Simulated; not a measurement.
# MgSiP2 (I-42d): how G0W0 depends on its starting point

One-shot GW is not self-consistent; how far does the start matter for MgSiP2 (I-42d)?

Calculated with an electronic-structure code; G0W0 on several functionals, plane waves, PAW.

In doubt: masses and optical values from hybrid runs of this build are listed as unsure (steps 3, 4), which bears on the screening that GW takes from such a start.

**1. Set-up**

Symmetry: I-42d, No. 122, tetragonal system. The conventional cell has a = 5.721 Å, b = 5.721 Å, c = 10.095 Å, α = 90.00°, β = 90.00°, γ = 90.00°. Nearest to Mg lie 4 P at 2.54 Å. Nearest to Si lie 4 P at 2.25 Å. Nearest to P lie 2 Si at 2.25 Å and 2 Mg at 2.54 Å. Farther neighbours are not listed.

Geometry: measured cell, ions relaxed with LDA. The runs that relaxed it are not among those shown.

**2. G0W0 on LDA**

G0W0 replaces the xc potential by the self-energy, built once from these orbitals. Only a window of levels is corrected, while the sums run over the empty bands that the input names. This step takes PAW set soft_1 files.

This step: G0W0 on LDA, plane waves, PAW; PAW set soft_1.

input.yaml reads:

```yaml
crystal:
  lattice:
    - [-2.8605, 2.8605, 5.0475]
    - [2.8605, -2.8605, 5.0475]
    - [2.8605, 2.8605, -5.0475]
  atoms:
    - { symbol: Mg, position: [0.5, 0.5, 0.0] }
    - { symbol: Mg, position: [0.25, 0.75, 0.5] }
    - { symbol: Si, position: [0.0, 0.0, 0.0] }
    - { symbol: Si, position: [0.75, 0.25, 0.5] }
    - { symbol: P, position: [0.375, 0.3328759086, 0.4578759086] }
    - { symbol: P, position: [0.6671240914, 0.125, 1.0421240914] }
    - { symbol: P, position: [0.875, 0.9171240914, 0.5421240914] }
    - { symbol: P, position: [0.0828759086, 0.625, -0.0421240914] }
kpoints:
  mp_grid: { grid: [4, 4, 4] }
hamiltonian:
  xc: lda
  pseudopotentials: { kind: paw, paw: { folder: soft_1 }, xc_functional: pbe }
scf:
  occupations: { method: fixed }
gw:
  n_empty_bands: 456
  ecut_chi: 114
  qp_bands: [v2, c2]
  qp_kpoints: band_edges
  screening: { model: contour_deformation }
```

Launch:

```console
$ dft run input.yaml --threads 24 --pin off --max-ram 110592MiB --backend cuda --events-out ev --progress --plain --runs-dir out --devices 1 --max-vram 157GiB
```

Numbers of over 12 decimals in the logs are rounded to 6 here.

The log of the run:

```text
GPUs: using 1 of 1 available (devices: 1).
Engine: dft, aarch64-unknown-linux-gnu
Pseudopotentials: kind: paw
Pseudopotential: Mg, paw, valence charge 10, recommended cutoff 420 eV (normal), soft_1/Mg.paw
Pseudopotential: Si, paw, valence charge 4, recommended cutoff 420 eV (normal), soft_1/Si.paw
Pseudopotential: P, paw, valence charge 5, recommended cutoff 420 eV (normal), soft_1/P.paw
Functional definition: SPW92
  exchange = slater_x
  correlation = pw_c
[...]
Crystal: 8 atoms, lattice volume = 165.204 Å³
Basis set: ecut = 420 eV, 3249 PW (Γ)
Bands: 32, of which v1, the nominal top of the filled ones, is band 24 counted from 1 (23 counted from 0)
Symmetry: 8 space group operations
Space group: I-42d (ITA 122), of the structure as read, at distance tolerance 5.5e-5 Å
k-points: 13 of 64 (time reversal used)
Non-local potential: Mg, projectors of the file, l = 0: 3, l = 1: 2, l = 2: 1
Non-local potential: Si, projectors of the file, l = 0: 2, l = 1: 2, l = 2: 1
Non-local potential: P, projectors of the file, l = 0: 2, l = 1: 2, l = 2: 1
PAW form: soft (Blöchl's): semilocal exchange-correlation on the pseudo side does not see the compensation charge
PAW frozen core: Mg, regenerated for the run's functional, and the local potential with it (the file was generated under x = pbe(κ = 0.804, μ = 0.219515), c = pbe(β = 0.066725))
PAW frozen core: Si, regenerated for the run's functional, and the local potential with it (the file was generated under x = pbe(κ = 0.804, μ = 0.219515), c = pbe(β = 0.066725))
PAW frozen core: P, regenerated for the run's functional, and the local potential with it (the file was generated under x = pbe(κ = 0.804, μ = 0.219515), c = pbe(β = 0.066725))
PAW one-centre angular grid: Mg, 110 points (default); XC on 64 Gauss nodes
PAW one-centre angular grid: Si, 110 points (default); XC on 64 Gauss nodes
PAW one-centre angular grid: P, 110 points (default); XC on 64 Gauss nodes
Initial density: superposition of atomic densities (chi_scale 0.1, normalization cell, long waves kept (reshape's long-wave potential 0.02 eV rms))
Initial wavefunctions: pseudopotential atomic-orbital guess
[...]
Functional: x = slater, c = lda
SCF iter   1: F=—  HF=-7928.883053 eV  |F-HF|=—  |Δ(HF+E_count)|=         —  Δρ=4.28e-2  dr2=3.57e0  ethr=3.10e-3  ⟨swp⟩=5.7  Hψ=1807  notcnv=0  defer=68
preconditioner: auto → Resta (q_TF=auto, 2.220 Å⁻¹)  ε∞=4.5  [insulator: Δε(μ)=1.670 eV  Ē_g=8.679 eV  n_scr=34 (ndim 8)  ℏωp=16.3 eV  f_vac=0.000  ε∞_Penn≈4.5]
SCF iter   2: F=—  HF=-7928.008358 eV  |F-HF|=—  |Δ(HF+E_count)|=   8.75e-1  Δρ=2.26e-2  dr2=8.70e-1  ethr=3.10e-3  ⟨swp⟩=2.4  Hψ=748  notcnv=0  defer=48
SCF iter   3: F=—  HF=-7927.769574 eV  |F-HF|=—  |Δ(HF+E_count)|=   2.39e-1  Δρ=3.46e-3  dr2=2.86e-2  ethr=1.81e-3  ⟨swp⟩=2.5  Hψ=595  notcnv=0  defer=72
SCF iter   4: F=—  HF=-7927.766773 eV  |F-HF|=—  |Δ(HF+E_count)|=   2.80e-3  Δρ=9.56e-4  dr2=1.38e-3  ethr=5.95e-5  ⟨swp⟩=3.1  Hψ=638  notcnv=0  defer=78
SCF iter   5: F=—  HF=-7927.767117 eV  |F-HF|=—  |Δ(HF+E_count)|=   3.43e-4  Δρ=1.63e-4  dr2=7.09e-5  ethr=2.87e-6  ⟨swp⟩=2.0  Hψ=577  notcnv=0  defer=78
SCF iter   6: F=—  HF=-7927.767105 eV  |F-HF|=—  |Δ(HF+E_count)|=   1.15e-5  Δρ=3.05e-5  dr2=1.27e-6  ethr=1.48e-7  ⟨swp⟩=2.1  Hψ=634  notcnv=0  defer=78
SCF iter   7: F=—  HF=-7927.767105 eV  |F-HF|=—  |Δ(HF+E_count)|=   1.17e-7  Δρ=9.00e-6  dr2=1.41e-7  ethr=2.08e-10  ⟨swp⟩=15.4  Hψ=2607  notcnv=0
SCF iter   8: F=-7927.767105 eV  HF=-7927.767105 eV  |F-HF|=4.37e-10  |Δ(HF+E_count)|=  7.84e-10  Δρ=1.81e-6  dr2=5.40e-9  ethr=2.08e-10  ⟨swp⟩=2.0  Hψ=780  notcnv=0
SCF 1 converged in 8 iterations: F = -7927.767105 eV  dr2 = 5.40e-9
  greatest PAW one-centre occupation: 1.000 electrons in one spin orbital (limit 2), on the Mg atom at site 1 (counted from 0), in its partial waves of l = 1
[...]
NSCF: frozen V_eff on 13 k-points, pencils in batches of 32, up to order 128
the band table was solved once the SCF had ended and its energy, with any forces and stress, was formed, with the checks that follow a solve (2003 applications of the Hamiltonian). They found nothing against the state; the energy, forces and stress were not computed again (output.eigenvalues in the input reference)
[...]
NSCF: frozen V_eff on 13 k-points
G₀W₀ screening: q 1/13
[... further progress lines ...]
[...]
NSCF: frozen V_eff on 1 k-points
[...]
NSCF: frozen V_eff on 1 k-points
SCF converged after 8 iterations
Free energy (F): -7927.767105 eV
Harris-Foulkes:  -7927.767105 eV  (|F-HF|=4.37e-10)
Internal energy: -7927.767105 eV  (E = F + TS)
E sigma→0 (E₀):  -7927.767105 eV
Fermi energy:    5.225601 eV
--- Per-component energies (eV) ---
  E_band       = -698.291147
  E_kinetic    = 501.122462
  E_local      = -4096.749750  (includes V_loc(G=0)·N_el)
  E_nonlocal   = 572.637130
  E_hartree    = 1430.844077
  E_xc         = -455.062673
  E_vxc        = -411.728712  (∫ρ·V_xc dr)
  E_paw        = -3646.544087  (= ΣΔE_a)
  E_vpaw       = -125.258492  (= ΣTr[D̂ρ^β])
  E_aug_tail   = -0.000197  (compensation charges beyond the density's cutoff)
  E_ewald      = -2234.953094
  E_core_change = 0.939027  (= ΣΔE_core)
  E_smearing   = -0.000000  (= −TS)
  E_closure    = -0.000000  (closes the sum)
  Σ components = -7927.767105   (vs F -7927.767105, Δ=0.00e0)
--- Band table (eV; the first three rows and the last of 13) ---
  k-point 0: bands = [... 20 lower, 3.4560, 4.9023, 4.9023, 5.2256, 6.3788, 7.4325, 7.9918, 8.9971, ... 4 higher]
  k-point 1: bands = [... 20 lower, 3.6923, 4.2088, 4.3445, 4.7224, 7.1770, 8.2657, 8.9197, 9.0631, ... 4 higher]
  k-point 2: bands = [... 20 lower, 4.3115, 4.3115, 4.8290, 4.8290, 7.4395, 7.4395, 8.4639, 8.4639, ... 4 higher]
  k-point 12: bands = [... 20 lower, 3.3165, 3.3165, 4.6180, 4.6180, 7.0495, 7.0495, 7.0931, 7.0931, ... 4 higher]
--- G₀W₀: contour deformation, 7 samples at zero and on the imaginary axis and 1 off it, 64 q-points, 456 empty bands' worth ---
  eigenvalues of the whole cell's RPA ε∞ on this k-mesh (on a slab, of 1 + 4πα/V) = 8.4895, 8.4895, 8.7030; static W/v taken at q = 0 is 0.116856
  bands read: the sum over 480 bands ends inside a degenerate multiplet in 1 slot, whose members it reads at an even weight; the widest, k=8: bands 480 to 481 (counted from 1) at 1/2 each
  gw.qp_kpoints: band_edges: 9 of 13 stored k-points solved, in 1 pass; an edge of the gap read off the rows below is read off those points alone
    valence top: of the k-points left out ik 5 came nearest to being solved in a further pass, in band 24 (counted from 1, as in the quasiparticle table): it holds the edge there only if its correction is more favourable than any solved in that band by at least 0.565 eV; those differ by 0.076 eV
    conduction bottom: of the k-points left out ik 8 came nearest to being solved in a further pass, in band 25 (counted from 1, as in the quasiparticle table): it holds the edge there only if its correction is more favourable than any solved in that band by at least 0.884 eV; those differ by 0.150 eV
    ik  band        ε_KS         Σx   Σc(E_QP)       V_xc       Z   E_QP_lin       E_QP  E_QP is
     0    23      4.9023   -15.6362     1.3495   -13.8529  0.7504     4.4659     4.4684  root
     0    24      5.2256   -15.4421     1.2453   -13.7792  0.7508     4.8059     4.8081  root
     0    25      6.3788    -5.5055    -3.5909    -9.3671  0.7829     6.6502     6.6494  root
     0    26      7.4325    -6.1322    -3.8872   -10.4164  0.7783     7.8315     7.8295  root
     1    23      4.3445   -14.8811     1.4885   -12.9593  0.7436     3.9081     3.9112  root
     1    24      4.7224   -15.4003     1.4542   -13.4949  0.7467     4.2682     4.2712  root
     1    25      7.1770    -5.8632    -3.8158   -10.0036  0.7776     7.5029     7.5016  root
     1    26      8.2657    -8.3551    -4.2522   -13.0940  0.7559     8.7562     8.7524  root
     2    23      4.8290   -15.2835     1.4871   -13.3362  0.7446     4.3657     4.3689  root
     2    24      4.8290   -15.2835     1.4871   -13.3362  0.7446     4.3657     4.3689  root
     2    25      7.4395    -7.6348    -3.8993   -11.9547  0.7703     7.8623     7.8600  root
     2    26      7.4395    -7.6348    -3.8993   -11.9547  0.7703     7.8623     7.8600  root
     3    23      4.6292   -15.1411     1.4199   -13.2804  0.7471     4.1856     4.1885  root
     3    24      4.9408   -15.3025     1.3378   -13.5351  0.7487     4.5086     4.5111  root
     3    25      7.3493    -5.8890    -3.8376   -10.0273  0.7752     7.6512     7.6500  root
     3    26      8.0144    -7.1968    -4.0017   -11.5905  0.7660     8.4085     8.4063  root
     4    23      4.6212   -15.3273     1.5247   -13.3429  0.7440     4.1582     4.1615  root
     4    24      4.7740   -15.0795     1.4739   -13.1483  0.7448     4.3136     4.3168  root
     4    25      7.7610    -7.6247    -4.0036   -12.0413  0.7650     8.1763     8.1740  root
     4    26      7.9583    -7.5364    -4.0510   -12.0066  0.7647     8.3801     8.3775  root
     6    23      4.6540   -15.2340     1.5173   -13.2532  0.7443     4.1873     4.1906  root
     6    24      4.9389   -15.3476     1.3879   -13.5193  0.7474     4.4958     4.4985  root
     6    25      7.4303    -6.6914    -3.8821   -10.9389  0.7721     7.7973     7.7956  root
     6    26      7.5613    -7.0333    -3.9547   -11.3938  0.7716     7.9693     7.9672  root
[...]
10    23      4.5721   -15.2711     1.5101   -13.3047  0.7442     4.1127     4.1158  root
    10    24      4.9145   -15.0355     1.4251   -13.1549  0.7459     4.4560     4.4590  root
    10    25      7.4494    -7.0234    -3.9367   -11.3522  0.7699     7.8435     7.8415  root
    10    26      8.3042    -6.8928    -4.2156   -11.5335  0.7650     8.7321     8.7293  root
    12    23      4.6180   -15.1318     1.6576   -12.9803  0.7407     4.1201     4.1242  root
    12    24      4.6180   -15.1318     1.6576   -12.9803  0.7407     4.1201     4.1242  root
    12    25      7.0495    -6.0666    -3.7119   -10.0697  0.7795     7.3418     7.3408  root
    12    26      7.0495    -6.0666    -3.7119   -10.0697  0.7795     7.3418     7.3408  root
```

Run time: 7.6 s. Hardware: 1 × NVIDIA GB200 with 24 threads of Arm Neoverse V2, shared host; peak memory 2.2 GiB.

Numbers from this step:

| Quantity | Value |
| --- | --- |
| bands summed | 480 |
| RPA ε∞ on this mesh (eigenvalues) | 8.489, 8.489, 8.703 |
| plane waves in the screening matrix | 437 |
| q-points in the mesh | 64 |
| G0W0 gap on the mesh | 1.841 eV |
| k of the valence top | 0, 0, 0 |
| k of the conduction bottom | 0, 0, 0 |
| starting gap on the mesh | 1.153 eV |
| Z at the valence top | 0.7508 |
| Z at the conduction bottom | 0.7829 |
| least direct G0W0 gap on the computed points | 1.841 eV |

The gap on the mesh goes from 1.15 eV to 1.84 eV, a correction of +0.69 eV. Between the two edge states, bare exchange in place of the xc potential would open the gap by 5.52 eV, and correlation takes back 4.84 eV.

**3. G0W0 on HSE06**

The same correction from a different start measures what one shot leaves open.

This step: G0W0 on HSE06, plane waves, PAW; PAW set soft_1.

Changes to input.yaml since step 2:

```diff
@@ -17,4 +17,4 @@
 hamiltonian:
-  xc: lda
-  pseudopotentials: { kind: paw, paw: { folder: soft_1 }, xc_functional: pbe }
+  xc: hse06
+  pseudopotentials: { kind: paw, paw: { folder: soft_1 } }
 scf:
```

The log of the run:

```text
GPUs: using 1 of 1 available (devices: 1).
[...]
davidson cushion auto → on  (no smearing: the cushion is to keep the highest requested band from converging to the state above it; pin scf.eigensolver.cushion to override)
[...]
Crystal: 8 atoms, lattice volume = 165.204 Å³
Basis set: ecut = 420 eV, 3249 PW (Γ)
Bands: 32, of which v1, the nominal top of the filled ones, is band 24 counted from 1 (23 counted from 0)
[... 1 set-up line as in the run before ...]
[...]
k-points: 13 of 64 (time reversal used)
[...]
SCF iter   1: F=—  HF=-8146.212074 eV  |F-HF|=—  |Δ(HF+E_count)|=         —  Δρ=4.43e-2  dr2=3.63e0  ethr=1.00e-1  ⟨swp⟩=6.2  Hψ=1464  notcnv=0
[...]
SCF iter   2: F=—  HF=-8145.492552 eV  |F-HF|=—  |Δ(HF+E_count)|=   7.20e-1  Δρ=1.85e-2  dr2=4.91e-1  ethr=7.56e-3  ⟨swp⟩=4.4  Hψ=1179  notcnv=0  defer=3
[...]
SCF iter   5: F=-8145.444979 eV  HF=-8145.444913 eV  |F-HF|=6.65e-5  |Δ(HF+E_count)|=   7.24e-5  Δρ=3.55e-4  dr2=1.62e-4  ethr=9.18e-6  ⟨swp⟩=3.1  Hψ=1102  notcnv=0
SCF 1 stopped early in 5 iterations: F = -8145.444979 eV  dr2 = 1.62e-4
[...]
Exchange kernel: α = 0.2500, screened, ω = 0.2079 Å⁻¹, Wigner–Seitz truncation, v(0) = 1046.6700 eV·Å³, q-mesh 4×4×4, nearest image of the exchange supercell L = 22.88 Å, pair-density grid 24×24×24, without the augmentation charges, whose exchange is taken in its separable form by FFT convolution over the k-point mesh (sized by the pseudopotential files, 36×36×36 at the most), smooth part of the exact exchange by density-matrix convolution in up to 3.54 GiB of GPU memory as planned if the GPU has room (build and FFT work areas not counted)
Frozen-core exchange: fock
[...]
hybrid outer 1: dexx = +1.467e-2 eV, tail = 4.37e-5 eV
[...]
SCF 3 converged in 2 iterations: F = -8149.256603 eV  dr2 = 5.43e-8
[...]
hybrid outer 2: dexx = +4.057e-7 eV, tail = 1.50e-7 eV, Δε = 1.34e-3 eV (about 1.42e-4 eV left of the loop's levels)
[...]
k-point 12: bands = [... 20 lower, 2.9017, 2.9017, 4.2641, 4.2641, 7.5922, 7.5922, 7.6949, 7.6949, ... 1 higher]
  guard bands above this table: 3 of the run's 32 bands. The solve was not asked for them (output.publish_guard_bands: true or output.eigenvalues: true publishes all)
[...]
0    23      4.6104   -15.7462     1.3337   -14.1271  0.7800     4.3241     4.3249  root
     0    24      4.9558   -15.5507     1.2449   -14.0243  0.7808     4.6736     4.6744  root
     0    25      6.8887    -5.2856    -3.4398    -8.7314  0.8088     6.8948     6.8948  root
     0    26      8.0891    -5.8737    -3.6849    -9.6136  0.8047     8.1441     8.1441  root
     1    23      4.0414   -15.0488     1.4519   -13.3172  0.7747     3.7607     3.7616  root
     1    24      4.4107   -15.5197     1.4240   -13.8063  0.7768     4.1203     4.1212  root
     1    25      7.7555    -5.6023    -3.6301    -9.2521  0.8042     7.7752     7.7752  root
     1    26      8.9800    -7.9691    -4.0146   -12.0952  0.7860     9.0916     9.0914  root
[...]
12    23      4.2641   -15.2411     1.5980   -13.3428  0.7718     3.9627     3.9638  root
    12    24      4.2641   -15.2411     1.5980   -13.3428  0.7718     3.9627     3.9638  root
    12    25      7.5922    -5.7775    -3.5661    -9.3540  0.8056     7.6026     7.6026  root
    12    26      7.5922    -5.7775    -3.5661    -9.3540  0.8056     7.6026     7.6026  root
```

Run time: 25 s. Hardware: 1 × NVIDIA GB200 with 24 threads; peak memory 2.1 GiB; 65 s of CPU time.

This step gave:

| Property | Result |
| --- | --- |
| bands summed | 480 |
| RPA ε∞ on this mesh (eigenvalues) | 6.292, 6.292, 6.416 |
| plane waves in the screening matrix | 437 |
| q-points in the mesh | 64 |
| G0W0 gap on the mesh | 2.220 eV |
| k of the valence top | 0, 0, 0 |
| k of the conduction bottom | 0, 0, 0 |
| starting gap on the mesh | 1.933 eV |
| Z at the valence top | 0.7808 |
| Z at the conduction bottom | 0.8088 |
| least direct G0W0 gap on the computed points | 2.220 eV |

Against the run with 4×4×4 mesh, 456 empty bands, screening to 114 eV, PAW set soft_1 files on LDA, the gap moves by +0.38 eV, while the start moved by +0.78 eV.

**4. G0W0 on PBE0**

This step: G0W0 on PBE0, plane waves, PAW; PAW set soft_1.

Changes to input.yaml since step 3:

```diff
@@ -17,3 +17,3 @@
 hamiltonian:
-  xc: hse06
+  xc: pbe0
   pseudopotentials: { kind: paw, paw: { folder: soft_1 } }
```

The log of the run:

```text
GPUs: using 1 of 1 available (devices: 1).
[...]
Crystal: 8 atoms, lattice volume = 165.204 Å³
Basis set: ecut = 420 eV, 3249 PW (Γ)
Bands: 32, of which v1, the nominal top of the filled ones, is band 24 counted from 1 (23 counted from 0)
[... 1 set-up line as in the run before ...]
[...]
k-points: 13 of 64 (time reversal used)
[...]
1    24      4.0481   -15.5518     1.3378   -14.1904  0.7918     4.0245     4.0245  root
     1    25      8.0863    -5.5800    -3.5391    -8.9056  0.8170     7.8732     7.8728  root
     1    26      9.3279    -7.9457    -3.9136   -11.7385  0.8000     9.2072     9.2070  root
[...]
12    23      3.8979   -15.2579     1.5023   -13.7154  0.7876     3.8576     3.8577  root
    12    24      3.8979   -15.2579     1.5023   -13.7154  0.7876     3.8576     3.8577  root
    12    25      7.9163    -5.7471    -3.4834    -9.0107  0.8182     7.6969     7.6964  root
    12    26      7.9163    -5.7471    -3.4834    -9.0107  0.8182     7.6969     7.6964  root
```

Elapsed: 24 s, on 1 × NVIDIA GB200 with 24 threads; peak memory 2.1 GiB.

Numbers from this step:

```
bands summed                                 : 480
RPA ε∞ on this mesh (eigenvalues)            : 5.650, 5.650, 5.741
plane waves in the screening matrix          : 437
G0W0 gap on the mesh                         : 2.397 eV
k of the valence top                         : 0, 0, 0
k of the conduction bottom                   : 0, 0, 0
starting gap on the mesh                     : 2.601 eV
least direct G0W0 gap on the computed points : 2.397 eV
```

Against the run with 4×4×4 mesh, 456 empty bands, screening to 114 eV, PAW set soft_1 files on HSE06, the gap moves by +0.18 eV, while the start moved by +0.67 eV.

**5. Side by side**

All on the 4×4×4 mesh with 456 empty bands and screening to 114 eV. Times are wall times on 1 × NVIDIA GB200 with 24 threads of Arm Neoverse V2, shared host, good to a factor of about two.

| start | starting gap (eV) | shift (eV) | G0W0 gap (eV) | RPA ε∞ (harmonic mean) | Z (valence, conduction) | time |
| --- | --- | --- | --- | --- | --- | --- |
| LDA | 1.15 | +0.69 | 1.84 | 8.56 | 0.75, 0.78 | 7.6 s |
| HSE06 | 1.93 | +0.29 | 2.22 | 6.33 | 0.78, 0.81 | 25 s |
| PBE0 | 2.60 | −0.20 | 2.40 | 5.68 | 0.80, 0.82 | 24 s |

The parts of the quasiparticle energy at the two band edges (eV; QP = start + Σx + Σc − Vxc):

```
  run               edge  start      Σx     Σc     Vxc     Z    QP
  LDA        valence top   5.23  -15.44   1.25  -13.78  0.75  4.81
  LDA  conduction bottom   6.38   -5.51  -3.59   -9.37  0.78  6.65
HSE06        valence top   4.96  -15.55   1.24  -14.02  0.78  4.67
HSE06  conduction bottom   6.89   -5.29  -3.44   -8.73  0.81  6.89
 PBE0        valence top   4.61  -15.57   1.17  -14.38  0.80  4.59
 PBE0  conduction bottom   7.21   -5.27  -3.36   -8.40  0.82  6.98
```

For a hybrid start, Vxc holds its share of exact exchange.

**6. Results**

| Item | Value |
| --- | --- |
| G0W0@LDA | 1.84 eV (start 1.15 eV) |
| G0W0@HSE06 | 2.22 eV (start 1.93 eV) |
| G0W0@PBE0 | 2.40 eV (start 2.60 eV) |
| known limits | not at the basis limit |

In words: The starting gaps span 1.45 eV and the G0W0 gaps 0.56 eV. Between LDA and PBE0, 0.56 eV of the 1.45 eV survives, 38 %. PBE0 screens less than LDA (ε∞ 5.68 against 8.56). Of the 0.56 eV by which its G0W0 gap is higher, the correlation part gives +0.31 eV, and exchange with the one-particle terms, which follow the orbitals, +0.25 eV. On PBE0 the correction is negative: that start lies above its own G0W0 value. The smallest correction, −0.20 eV, is on PBE0, the start nearest to reproducing itself. Bands and cutoff are finite, so the gap is not at the basis limit. The miss can reach some tenths of an eV and take either sign; the mesh is an error of its own. The program warns that the mesh is coarse for exact exchange, which bears on the hybrid start's gap.

[Paths, hosts, dates, memory and timing lines, banners, echoed tables and standing remarks are left out of the program output.]

[Logs are printed without paths, hosts, clocks, repeated set-up lines and the standing remarks that a program may print on its own settings, such as how far it seeks lower states.]

[Runs of the session that timed out or met a known fault of the program may be left out.]

[Cells called generated may have been cut or substituted from an entry of the Crystallography Open Database or the Materials Project.]

[Hosts, paths, dates, database ids (printed as entryN), source tags and the programs' standing remarks are cut or masked in the printed files.]
